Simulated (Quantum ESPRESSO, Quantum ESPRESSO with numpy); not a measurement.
# Strain and the band edges of BN, part 3 of 3

What does a small strain do to the gap and valleys of BN? The cell was relaxed beforehand at this level; its volume lies 7.6 % under that of the starting entry.

Quantum ESPRESSO 7.5; DFT LDA, scalar-relativistic, plane waves, GBRV ultrasoft pseudopotentials.

So far. Step 2 (Ground state): At this level the gap is 3.33 eV on the k-mesh of the self-consistent run, which can miss the band edges. Step 3 (Effective masses): The refined gap is 3.221 eV, 104 meV under the value on the ground-state mesh, which misses an extremum.

### Step 17. Strained cell: along z, +1 %

Input file bands.in:

```
&control
  verbosity = 'high'
   calculation = 'bands'
   prefix = 'x'
   outdir = './tmp'
   pseudo_dir = './pseudo'
/
&system
  nbnd = 10
   ibrav = 0
   nat = 2
   ntyp = 2
   ecutwfc = 45.0
   ecutrho = 270.0
   occupations = 'fixed'
/
&electrons
  diago_full_acc = .true.
  diago_thr_init = 1.0d-9
   conv_thr = 1.0d-10
   mixing_beta = 0.7
   electron_maxstep = 100
/
ATOMIC_SPECIES
 B      10.8100  B.upf
 N      14.0070  N.upf
CELL_PARAMETERS angstrom
     0.000000000    3.257937798    2.177225774
     1.246631953    0.000000000    2.177225774
     1.246631953    3.257937798    0.000000000
ATOMIC_POSITIONS crystal
 B     -0.000208838  -0.000208838   1.000208838
 N      0.666908838   0.666908838   0.333091162
K_POINTS crystal
 3
   0.000000000  0.500000000  0.500000000 1
  -0.499363929  0.365718334 -0.133640868 1
  -0.499363929 -0.365723061  0.134917737 1
```

On the command line:

```sh
$ OMP_NUM_THREADS=1 mpirun -n 4 pw.x -nk 4 -in bands.in > bands.out
```

The program printed:

```text
[banner, memory and clock lines left out]
Program PWSCF v.7.5

     Atomic positions and unit cell read from directory:
     ./tmp/x.save/

     Message from routine setup:
     using ibrav=0 with symmetry is DISCOURAGED, use correct ibrav instead

     Message from routine divide_et_impera:
     suboptimal parallelization: some nodes have no k-points

     G-vector sticks info

     bravais-lattice index     =            0
     lattice parameter (alat)  =       7.4049  a.u.
     unit-cell volume          =     119.3469 (a.u.)^3
     number of atoms/cell      =            2
[...]
Computing kpt #:     1  of     1 on this pool

     ethr =  1.00E-09,  avg # of iterations = 20.3

     End of band structure calculation

          k = 1.5716 0.0000 0.0000 (   614 PWs)   bands (ev):

    -9.5951  -4.0392   0.5893   2.9858   8.0871  14.7825  19.4654  23.6484
    25.3746  26.0614

          k = 1.1496-0.6006-0.0000 (   618 PWs)   bands (ev):

    -9.2122  -3.5868  -1.9716   4.9441   9.9212  16.8267  18.2197  18.7899
    21.5875  24.3388

          k = 0.4221 0.0008-0.8999 (   618 PWs)   bands (ev):

    -9.2122  -3.5868  -1.9716   4.9441   9.9212  16.8267  18.2197  18.7899
    21.5875  24.3388

     XML data file, pseudopotentials, collected wavefunctions
```

Run time: 1.7 s. Hardware: 4 MPI ranks of Intel Xeon Platinum 8488C (Sapphire Rapids), shared host; peak memory 0.13 GiB.

From the highest filled level of the list; bands 1 to 4 are filled. Levels at the listed points:

| k1 | k2 | k3 | band 2 (eV) | band 3 (eV) | band 4 (eV) | band 5 (eV) | band 6 (eV) | band 7 (eV) |
| --- | --- | --- | --- | --- | --- | --- | --- | --- |
| 0 | 0.5 | 0.5 | -8.983 | -4.355 | -1.958 | 3.143 | 9.838 | 14.52 |
| -0.4994 | 0.3657 | -0.1336 | -8.531 | -6.916 | 0 | 4.977 | 11.88 | 13.28 |
| -0.4994 | -0.3657 | 0.1349 | -8.531 | -6.916 | 0 | 4.977 | 11.88 | 13.28 |

### Step 18. Ground state of the strained cell: along z, -1 %

The same strain reversed: the difference of the two runs gives the linear term.

The cell differs from the one that the last finished run ended in (a 3.918 → 3.895 Å, b 2.509 → 2.472 Å, β 39.1 → 38.6°, γ 61.2 → 61.8°).

Input file relax.in:

```
&control
   calculation = 'relax'
   prefix = 'x'
   outdir = './tmp'
   pseudo_dir = './pseudo'
   tprnfor = .true.
   tstress = .true.
   forc_conv_thr = 1.5d-04
   etot_conv_thr = 1.0d-06
   nstep = 40
/
&system
   ibrav = 0
   nat = 2
   ntyp = 2
   ecutwfc = 45.0
   ecutrho = 270.0
   occupations = 'fixed'
   nbnd = 6
/
&electrons
   conv_thr = 1.0d-10
   mixing_beta = 0.7
   electron_maxstep = 100
/
&ions
/
ATOMIC_SPECIES
 B      10.8100  B.upf
 N      14.0070  N.upf
CELL_PARAMETERS angstrom
     0.000000000    3.257937798    2.134112392
     1.246631953    0.000000000    2.134112392
     1.246631953    3.257937798    0.000000000
ATOMIC_POSITIONS crystal
 B      0.000133308   0.000133308   0.999866692
 N      0.666566692   0.666566692   0.333433308
K_POINTS automatic
 8 8 8 0 0 0
```

On the command line:

```sh
$ OMP_NUM_THREADS=1 mpirun -n 4 pw.x -nk 4 -in relax.in > relax.out
```

The program printed:

```text
[banner, memory and clock lines left out]
Program PWSCF v.7.5

     Message from routine setup:
     using ibrav=0 with symmetry is DISCOURAGED, use correct ibrav instead

     G-vector sticks info

     bravais-lattice index     =            0
     lattice parameter (alat)  =       7.3599  a.u.
     unit-cell volume          =     116.9836 (a.u.)^3
     number of atoms/cell      =            2
     number of atomic types    =            2
     number of electrons       =         8.00
[...]
Gradient error          =      2.5E-05 Ry/Bohr

     bfgs converged in   4 scf cycles and   3 bfgs steps
     (criteria: energy <  1.0E-06 Ry, force <  1.5E-04 Ry/Bohr)

     End of BFGS Geometry Optimization

     Final energy             =     -26.7334704203 Ry

     File ./tmp/x.bfgs deleted, as requested
Begin final coordinates

ATOMIC_POSITIONS (crystal)
B                0.0005276946        0.0005276946        0.9994723054
N                0.6661723054        0.6661723054        0.3338276946
End final coordinates

     XML data file, charge density, pseudopotentials, collected wavefunctions
[key lines of the parts left out:]
!    total energy              =     -26.73347042 Ry
convergence has been achieved in   3 iterations
```

Wall time 4.5 s (4 MPI ranks); peak memory 0.13 GiB.

### Step 19. Strained cell: along z, -1 %

Changes to bands.in since step 17:

```diff
@@ -27,8 +27,8 @@
 CELL_PARAMETERS angstrom
-     0.000000000    3.257937798    2.177225774
-     1.246631953    0.000000000    2.177225774
+     0.000000000    3.257937798    2.134112392
+     1.246631953    0.000000000    2.134112392
      1.246631953    3.257937798    0.000000000
 ATOMIC_POSITIONS crystal
- B     -0.000208838  -0.000208838   1.000208838
- N      0.666908838   0.666908838   0.333091162
+ B      0.000527695   0.000527695   0.999472305
+ N      0.666172305   0.666172305   0.333827695
 K_POINTS crystal
```

On the command line:

```sh
$ OMP_NUM_THREADS=1 mpirun -n 4 pw.x -nk 4 -in bands.in > bands.out
```

The program printed:

```text
[banner, memory and clock lines left out]
Program PWSCF v.7.5

     Atomic positions and unit cell read from directory:
     ./tmp/x.save/

     Message from routine setup:
     using ibrav=0 with symmetry is DISCOURAGED, use correct ibrav instead

     Message from routine divide_et_impera:
     suboptimal parallelization: some nodes have no k-points

     G-vector sticks info

     bravais-lattice index     =            0
     lattice parameter (alat)  =       7.3599  a.u.
     unit-cell volume          =     116.9836 (a.u.)^3
     number of atoms/cell      =            2
[...]
Computing kpt #:     1  of     1 on this pool

     ethr =  1.00E-09,  avg # of iterations = 20.0

     End of band structure calculation

          k = 1.5621 0.0000 0.0000 (   614 PWs)   bands (ev):

    -9.4100  -3.9214   0.4854   3.2530   8.4333  14.8530  19.7102  24.4411
    25.7433  26.9645

          k = 1.1426-0.5970-0.0000 (   610 PWs)   bands (ev):

    -9.0595  -3.5144  -1.9319   5.1294  10.1490  17.3038  18.5456  19.0078
    21.7862  25.2836

          k = 0.4195 0.0008-0.9125 (   610 PWs)   bands (ev):

    -9.0595  -3.5144  -1.9319   5.1294  10.1490  17.3038  18.5456  19.0078
    21.7862  25.2836

     XML data file, pseudopotentials, collected wavefunctions
```

Wall time 1.6 s (4 MPI ranks); peak memory 0.13 GiB.

From the highest filled level of the list; bands 1 to 4 are filled. Levels at the listed points:

| k1 | k2 | k3 | band 2 (eV) | band 3 (eV) | band 4 (eV) | band 5 (eV) | band 6 (eV) | band 7 (eV) |
| --- | --- | --- | --- | --- | --- | --- | --- | --- |
| 0 | 0.5 | 0.5 | -9.051 | -4.644 | -1.876 | 3.304 | 9.724 | 14.58 |
| -0.4994 | 0.3657 | -0.1336 | -8.644 | -7.061 | 0 | 5.02 | 12.17 | 13.42 |
| -0.4994 | -0.3657 | 0.1349 | -8.644 | -7.061 | 0 | 5.02 | 12.17 | 13.42 |

### Step 20. Deformation potentials

Levels of different cells share no zero. Differences between bands need none; single edges are taken against the potential at the nuclei.

This step: DFT LDA, scalar-relativistic, plane waves, GBRV ultrasoft pseudopotentials (Quantum ESPRESSO with numpy post-processing).

This step gave:

```
modulus for uniform scaling (Voigt)     : 255.6 GPa
conduction volume potential             : 3.586 eV, from the electrostatic potential at the nuclei
valence volume potential                : 3.474 eV, from the electrostatic potential at the nuclei
longitudinal constants                  : 912.4, 30.4, 918.4 GPa, along x, y and z of the run's Cartesian frame, ions relaxed
effective acoustic potentials           : 5.93, 5.09 eV, electrons and holes, as the scattering model takes them: the volume part, with a shear part where a uniaxial potential or b and d were obtained; below cubic symmetry the r.m.s. over the strain directions that were run, each counted once
bulk modulus                            : 28.8 GPa
volume deformation potential of the gap : 0.111 eV, dE_gap/dlnV
```

Central differences at +-0.01; hydro per unit volume strain; mean over a degenerate set; potential at the nuclei: smooth potential under a Gaussian of 0.2 Å, mean over atoms; neither reference gives absolute potentials. Deformation, by row:

| strain | band | point | kx (Å⁻¹) | ky (Å⁻¹) | kz (Å⁻¹) | dE/d(strain), from the electrostatic potential at the nuclei (eV) | the same from the deepest semicore band (eV) | lowest branch less the mean (eV) | highest branch less the mean (eV) |
| --- | --- | --- | --- | --- | --- | --- | --- | --- | --- |
| hydro | conduction | T | 0 | -0.964 | -1.457 | 3.586 | - | - | - |
| hydro | valence | (0.5,0.37,-0.13) | -0.677 | 0.001 | 1.457 | 3.474 | - | - | - |
| xx | conduction | T | 0 | -0.964 | -1.457 | 8.933 | - | - | - |
| xx | valence | (0.5,0.37,-0.13) | -0.677 | 0.001 | 1.457 | 6.674 | - | - | - |
| yy | conduction | T | 0 | -0.964 | -1.457 | 4.392 | - | - | - |
| yy | valence | (0.5,0.37,-0.13) | -0.677 | 0.001 | 1.457 | -1.75 | - | - | - |
| zz | conduction | T | 0 | -0.964 | -1.457 | -2.551 | - | - | - |
| zz | valence | (0.5,0.37,-0.13) | -0.677 | 0.001 | 1.457 | 5.494 | - | - | - |

One per cent more volume, by uniform scaling, moves the gap of 3.22 eV by +1 meV.

### Step 21. What came out

- modulus for uniform scaling (Voigt): 255.6 GPa
- conduction volume potential: 3.586 eV, from the electrostatic potential at the nuclei
- valence volume potential: 3.474 eV, from the electrostatic potential at the nuclei
- longitudinal constants: 912.4, 30.4, 918.4 GPa, along x, y and z of the run's Cartesian frame, ions relaxed
- effective acoustic potentials: 5.93, 5.09 eV, electrons and holes, as the scattering model takes them: the volume part, with a shear part where a uniaxial potential or b and d were obtained; below cubic symmetry the r.m.s. over the strain directions that were run, each counted once
- bulk modulus: 28.8 GPa
- volume deformation potential of the gap: 0.111 eV, dE_gap/dlnV

What this shows: The gap changes by 0.11 eV per unit of uniform volume strain; no pressure coefficient is given, since the simple scheme used here fails for monoclinic and triclinic cells, for very soft cells and where levels near the edge can cross. The gap hardly moves with uniform scaling of the cell. Differences between bands need no reference. Shifts of a single edge depend on the reference, and the one used here is not absolute.

[Launcher and loader lines and one remark on files are left out of these logs.]

[Logs are printed without paths, hosts, clocks, repeated set-up lines and the standing remarks that a program may print on its own settings, such as how far it seeks lower states.]

[Hosts, paths, dates, database ids (printed as entryN), source tags and the programs' standing remarks are cut or masked in the printed files.]
